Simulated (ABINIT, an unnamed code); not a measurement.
# BeS (F-43m): response to strain, field and displacements

How stiff is BeS (F-43m), and how do its ions respond?

Calculated with ABINIT 10.8.3; DFT LDA, scalar-relativistic, plane waves, PseudoDojo norm-conserving pseudopotentials.

Report form: the programs' logs are mostly left out.

The database entry behind the starting cell differs from later determinations by our own check (0.1 to 0.3 % short, probably kX units), so it need not match the best structure at ambient conditions.

## (1) The structure

Symmetry: F-43m, No. 216, cubic system. The conventional cell has a = 4.796 Å, b = 4.796 Å, c = 4.796 Å, α = 90.00°, β = 90.00°, γ = 90.00°. Be has 4 S at 2.08 Å nearest. Nearest to S lie 4 Be at 2.08 Å. Farther neighbours and most contacts between anions are not listed.

Coordinates:

```cif
data_structure
_symmetry_space_group_name_H-M 'P 1'
_symmetry_Int_Tables_number 1
_cell_length_a 3.3914
_cell_length_b 3.3914
_cell_length_c 3.3914
_cell_angle_alpha 60.000
_cell_angle_beta 60.000
_cell_angle_gamma 60.000
_cell_volume 27.58
loop_
_atom_site_label
_atom_site_type_symbol
_atom_site_fract_x
_atom_site_fract_y
_atom_site_fract_z
_atom_site_occupancy
Be1 Be 0.00000 0.00000 0.00000 1
S2 S 0.25000 0.25000 0.25000 1
```

## (2) Relaxing the cell and atoms

Frequencies change by per cents with a per cent of volume, so the structure is first brought to rest at this level of theory.

The starting cell comes from a relaxation made beforehand in the unnamed code (LDA, PseudoDojo NC).

File relax.abi:

```
# relaxation
ionmov 2
optcell 2
dilatmx 1.08
ntime 40
tolmxf 1.0d-05
tolvrs 1.0d-14
prtwf 0
prtden 0
chksymtnons 0

# basis, mesh and filling
ecut 38.0
ecutsm 0.5
ngkpt 8 8 8
nshiftk 1
shiftk 0.0 0.0 0.0
istwfk *1
occopt 1
nband 5
nstep 100
diemac 9.0
prtebands 0
prtgsr 0
useylm 1

# cell and atoms
acell 6.408823221 6.408823221 6.408823221
rprim 
    -0.7071067812 0.0 0.7071067812
    0.0 0.7071067812 0.7071067812
    -0.7071067812 0.7071067812 0.0
ntypat 2
znucl 4 16
natom 2
typat 1 2
xred 
    0.0 0.0 0.0
    0.25 0.25 0.25
pp_dirpath "./pseudo"
pseudos "Be.upf, S.upf"
```

Launch:

```
$ OMP_NUM_THREADS=1 mpirun -n 2 abinit relax.abi > relax.log
```

Little changed from the start: no atom moved by 0.005 Å and no cell edge by 0.1 %.

This step gave:

```yaml
volume_per_atom: 13.79 Å³
pressure: 7.65e-5 GPa
```

## (3) Self-consistent run for the response

The response is built on these wavefunctions, so the potential is converged far more tightly than an energy would need. The mesh is shifted off Γ, since shifted meshes converge sums over the zone faster. ecutsm smooths the kinetic energy at the cutoff, which the strain response needs since the basis changes with the cell.

File gs.abi:

```
# ground state
tolvrs 1.0d-16
prtden 1
prtwf 1

# basis, mesh and filling
ecut 38.0
ecutsm 0.5
ngkpt 6 6 6
nshiftk 4
shiftk 
    0.5 0.5 0.5
    0.5 0.0 0.0
    0.0 0.5 0.0
    0.0 0.0 0.5
istwfk *1
occopt 1
nband 5
nstep 100
diemac 9.0
prtebands 0
prtgsr 0
useylm 1

# cell and atoms
acell 6.408345802 6.408345802 6.408345802
rprim 
    -0.7071067812 0.0 0.7071067812
    0.0 0.7071067812 0.7071067812
    -0.7071067812 0.7071067812 0.0
ntypat 2
znucl 4 16
natom 2
typat 1 2
xred 
    0.0 0.0 0.0
    0.25 0.25 0.25
pp_dirpath "./pseudo"
pseudos "Be.upf, S.upf"
```

Launch:

```
$ OMP_NUM_THREADS=1 mpirun -n 2 abinit gs.abi > gs.log
```

Read from the output:

* pressure: 0.009277 GPa

The cell stands at 0.0093 GPa, close enough for phonons.

## (4) Empty bands

Empty bands on the ground state's density check that the gap assumed so far is there in this cell.

File gap.abi:

```
# empty bands on the ground state's density
iscf -2
getden_filepath "gso_DEN"
tolwfr 1.0d-12
nbdbuf 2
prtwf 0

# basis, mesh and filling
ecut 38.0
ecutsm 0.5
ngkpt 8 8 8
nshiftk 1
shiftk 0.0 0.0 0.0
istwfk *1
occopt 1
nband 9
nstep 100
diemac 9.0
prtebands 0
prtgsr 0
useylm 1

# cell and atoms
acell 6.408345802 6.408345802 6.408345802
rprim 
    -0.7071067812 0.0 0.7071067812
    0.0 0.7071067812 0.7071067812
    -0.7071067812 0.7071067812 0.0
ntypat 2
znucl 4 16
natom 2
typat 1 2
xred 
    0.0 0.0 0.0
    0.25 0.25 0.25
pp_dirpath "./pseudo"
pseudos "Be.upf, S.upf"
```

Launch:

```
$ OMP_NUM_THREADS=1 mpirun -n 2 abinit gap.abi > gap.log
```

Numbers from this step:

```
gap on the k-mesh : 2.831 eV
```

In this cell the gap on the mesh is 2.8 eV, indirect (smallest direct 5.5 eV), so fixed occupations hold.

## (5) Zone-centre response

The derivative of the wavefunctions by k comes first, since the response to a field is built on it; then the field and the displacements that symmetry doesn't supply are solved at q = 0. Strain perturbations add the elastic and piezoelectric tensors.

It reads the wavefunctions written in step 3.

File dfpt_gamma.abi:

```
ndtset 2

# common to the responses
getwfk_filepath "gso_WFK"
kptopt 2
nqpt 1
qpt 0.0 0.0 0.0
asr 0
chneut 0

# d/dk
rfelfd1 2
rfdir1 1 1 1
iscf1 -3
tolwfr1 1.0d-20

# displacements, field, strain
rfphon2 1
rfatpol2 1 2
rfdir2 1 1 1
rfelfd2 3
getddk2 1
rfstrs2 3
tolvrs2 1.0d-10
prtwf2 0

# basis, mesh and filling
ecut 38.0
ecutsm 0.5
ngkpt 6 6 6
nshiftk 4
shiftk 
    0.5 0.5 0.5
    0.5 0.0 0.0
    0.0 0.5 0.0
    0.0 0.0 0.5
istwfk *1
occopt 1
nband 5
nstep 100
diemac 9.0
prtebands 0
prtgsr 0
useylm 1

# cell and atoms
acell 6.408345802 6.408345802 6.408345802
rprim 
    -0.7071067812 0.0 0.7071067812
    0.0 0.7071067812 0.7071067812
    -0.7071067812 0.7071067812 0.0
ntypat 2
znucl 4 16
natom 2
typat 1 2
xred 
    0.0 0.0 0.0
    0.25 0.25 0.25
pp_dirpath "./pseudo"
pseudos "Be.upf, S.upf"
```

Launch:

```
$ OMP_NUM_THREADS=1 mpirun -n 2 abinit dfpt_gamma.abi > dfpt_gamma.log
```

Numbers from this step:

```
miss of the charge sum rule                                       : 1.16e-4 e
largest acoustic frequency at the zone centre before the sum rule : 0.32 cm⁻¹
highest optical zone-centre mode (no LO-TO term)                  : 593.6 cm⁻¹
lowest optical zone-centre mode                                   : 593.6 cm⁻¹
mean high-frequency dielectric constant                           : 5.436
largest Born charge in size (third of the trace)                  : 1.540 e
```

Born charge (rows field, columns displacement), before the sum rule (e), principal values of the symmetric part by kind of site:

| atom | atoms with these values | low | middle | high | mean |
| --- | --- | --- | --- | --- | --- |
| Be1 | 1 | 1.54 | 1.54 | 1.54 | 1.54 |
| S2 | 1 | -1.54 | -1.54 | -1.54 | -1.54 |

In full for Be1:

```
1.54 0.00 0.00
0.00 1.54 0.00
0.00 0.00 1.54
```

High-frequency dielectric tensor:

```
5.44 0.00 0.00
0.00 5.44 0.00
0.00 0.00 5.44
```

The acoustic modes at Γ come out as far as 0.3 cm⁻¹ from zero, where they should vanish, a small numerical error; the Born charges miss their sum rule by 1.2e-4 e, which is good.

## (6) Zone-centre analysis

anaddb reads the merged derivatives, imposes the acoustic sum rule and charge neutrality, and adds the LO-TO term along chosen directions. Relaxed-ion constants follow from the clamped ones, the internal strain and the force constants.

File anaddb.abi:

```
ddb_filepath "gamma_DDB"
output_file "anaddb.abo"
outdata_prefix "anaddb"
asr 1
chneut 1
enunit 2
eivec 1
nph1l 1
qph1l 0.0 0.0 0.0 1.0
dieflag 3
nph2l 3
qph2l 
    1.0 0.0 0.0 0.0
    0.0 0.0 1.0 0.0
    1.0 1.0 1.0 0.0
elaflag 3
instrflag 1
piezoflag 3
```

File mrgddb.in:

```
gamma_DDB
merged
2
dfpt_gammao_DS2_DDB
gso_DDB
```

Launch:

```
$ mrgddb < mrgddb.in > mrgddb.log
$ OMP_NUM_THREADS=1 anaddb anaddb.abi > anaddb.log
```

Numbers from this step:

| Item | Value |
| --- | --- |
| mean static dielectric constant | 7.144 |
| highest mode moved by the LO-TO term | 680.5 cm⁻¹ |

No LO-TO term; unit eigenvectors of the mass-weighted matrix, from anaddb's displacements. Modes at Γ, with each element's share of the kinetic energy:

| mode | frequency (cm⁻¹) | symmetry | Be % | S % |
| --- | --- | --- | --- | --- |
| 1 | 0.0 | acoustic | 22 | 78 |
| 2 | 0.0 | acoustic | 22 | 78 |
| 3 | 0.0 | acoustic | 22 | 78 |
| 4 | 593.6 | T2 | 78 | 22 |
| 5 | 593.6 | T2 | 78 | 22 |
| 6 | 593.6 | T2 | 78 | 22 |

Displacements in mode 4 (593.6 cm⁻¹), the largest set to 1:
```
Be1  0.00  0.00 -1.00
S2   0.00  0.00  0.28
```

Trace of the oscillator strength, degenerate modes summed. Infrared lines, with heights relative to the strongest:

```
position (cm⁻¹)  lines merged  IR intensity, relative
            594             3                     100
```

Static dielectric tensor (ions relaxed, fixed cell):

```
7.14 0.00 0.00
0.00 7.14 0.00
0.00 0.00 7.14
```

C, clamped ions (GPa):

```
172.2  69.7  69.7   0.0   0.0   0.0
 69.7 172.2  69.7   0.0   0.0   0.0
 69.7  69.7 172.2   0.0   0.0   0.0
  0.0   0.0   0.0 105.2   0.0   0.0
  0.0   0.0   0.0   0.0 105.2   0.0
  0.0   0.0   0.0   0.0   0.0 105.2
```

C, relaxed ions (GPa):

```
172.2  69.7  69.7   0.0   0.0   0.0
 69.7 172.2  69.7   0.0   0.0   0.0
 69.7  69.7 172.2   0.0   0.0   0.0
  0.0   0.0   0.0  87.7   0.0   0.0
  0.0   0.0   0.0   0.0  87.7   0.0
  0.0   0.0   0.0   0.0   0.0  87.7
```

Piezoelectric e, clamped ions (C/m²). Tensor:

```
field along  xx  yy  zz      yz      xz      xy
          x   0   0   0  0.6627       0       0
          y   0   0   0       0  0.6627       0
          z   0   0   0       0       0  0.6627
```

Piezoelectric e, relaxed ions (C/m²). Tensor:

```
field along  xx  yy  zz      yz      xz      xy
          x   0   0   0  0.1474       0       0
          y   0   0   0       0  0.1474       0
          z   0   0   0       0       0  0.1474
```

The rule moves no optical mode by more than 0.1 cm⁻¹.

## (7) Sum rules set otherwise (asr 0)

Without the rule the raw error of the acoustic modes shows.

Changes to anaddb.abi since step 6:

```diff
@@ -3,4 +3,4 @@
 outdata_prefix "anaddb"
-asr 1
-chneut 1
+asr 0
+chneut 0
 enunit 2
```

mrgddb.in is that of step 6.

Zone-centre frequencies as printed; negative means imaginary. Modes:

| mode | frequency (cm⁻¹) |
| --- | --- |
| 1 | 0.32 |
| 2 | 0.32 |
| 3 | 0.32 |
| 4 | 593.6 |
| 5 | 593.6 |
| 6 | 593.6 |

## (8) Finite strains in the unnamed code

Finite strains of the cell give the same constants by another road.

This step: DFT LDA, scalar-relativistic, plane waves, PseudoDojo norm-conserving pseudopotentials (unnamed code).

File input.yaml:

```yaml
crystal:
  lattice:
    - [-2.3979055556, 0.0, 2.3979055556]
    - [0.0, 2.3979055556, 2.3979055556]
    - [-2.3979055556, 2.3979055556, 0.0]
  atoms:
    - { symbol: Be, position: [0.0, 0.0, 0.0] }
    - { symbol: S, position: [0.25, 0.25, 0.25] }
kpoints:
  mp_grid: { grid: [8, 8, 8] }
hamiltonian:
  xc: lda
  pseudopotentials: { kind: nc, accuracy: standard }
scf:
  occupations: { method: fixed }
output:
  forces: true
  stress: true
  eigenvalues: true
basis:
  ecutwfc: 1034.033
elastic:
  mode: relaxed_ion
```

Launch:

```
$ dft run input.yaml --threads 2 --pin off --max-ram 4096MiB --backend cpu --events-out ev --progress --plain --runs-dir out
```

It took 80 s on 2 threads; peak memory 0.37 GiB; 2.6 min of CPU time.

Read from the output:

* pressure: 0.01656 GPa

The Voigt bulk modulus by finite strains is 102.2 GPa.

## (9) Side by side

The two runs side by side. Further quantities:

```csv
quantity,ABINIT,unnamed code
C11 (GPa),172.2,168.5
C12 (GPa),69.7,69.07
C13 (GPa),69.7,69.07
C22 (GPa),172.2,168.5
C23 (GPa),69.7,69.07
C33 (GPa),172.2,168.5
C44 (GPa),87.66,87.06
C55 (GPa),87.66,87.06
C66 (GPa),87.66,87.06
```

## (10) Results

```json
{
 "space group after relaxation": "F-43m",
 "volume per atom": "13.8 Å³",
 "highest optical zone-centre mode (no LO-TO term)": "593.6 cm⁻¹",
 "highest mode moved by the LO-TO term": "680.5 cm⁻¹",
 "mean high-frequency dielectric constant": "5.44",
 "largest Born charge in size (third of the trace)": "1.54 e",
 "mean static dielectric constant": "7.14",
 "C11, C33, C44, C12 (relaxed ions)": "172.2, 172.2, 87.66, 69.7 GPa",
 "imaginary optical modes at the zone centre (no q mesh in this session)": "none"
}
```

In words: BeS (F-43m) has a bulk modulus of 103.8 GPa (Voigt mean, relaxed ions). Its largest piezoelectric constant is 0.15 C/m² in size. At the LDA level the optical modes of BeS (F-43m) at the zone centre (no LO-TO term) lie at 594 cm⁻¹. Along the directions run, the highest mode that the macroscopic field moves lies at 680 cm⁻¹. Lattice motion raises the mean dielectric constant from 5.436 to 7.144. Letting the ions relax under strain lowers the stiffness by up to 18 GPa. Strain response and finite strains agree within 2.1 % of the largest constant. The Born charge of Be is 1.540 e against a formal charge of +2: moving the atom carries less polarisation than a rigid ion would, as is usual in tetrahedral, largely covalent crystals. The Lyddane-Sachs-Teller relation holds: (ωLO/ωTO)² is 1.31 and ε₀/ε∞ is 1.31. These are harmonic frequencies at zero temperature: anharmonic shifts and linewidths and thermal expansion are left out. The unnamed code warns that the cutoff lies 14 % under the one recommended for these files.

[Host names and launcher messages were left out of these logs when they were recorded.]

[Logs are printed without paths, hosts, clocks, repeated set-up lines and the standing remarks that a program may print on its own settings, such as how far it seeks lower states.]

[Hosts, paths, dates, database ids (printed as entryN), source tags and the programs' standing remarks are cut or masked in the printed files.]
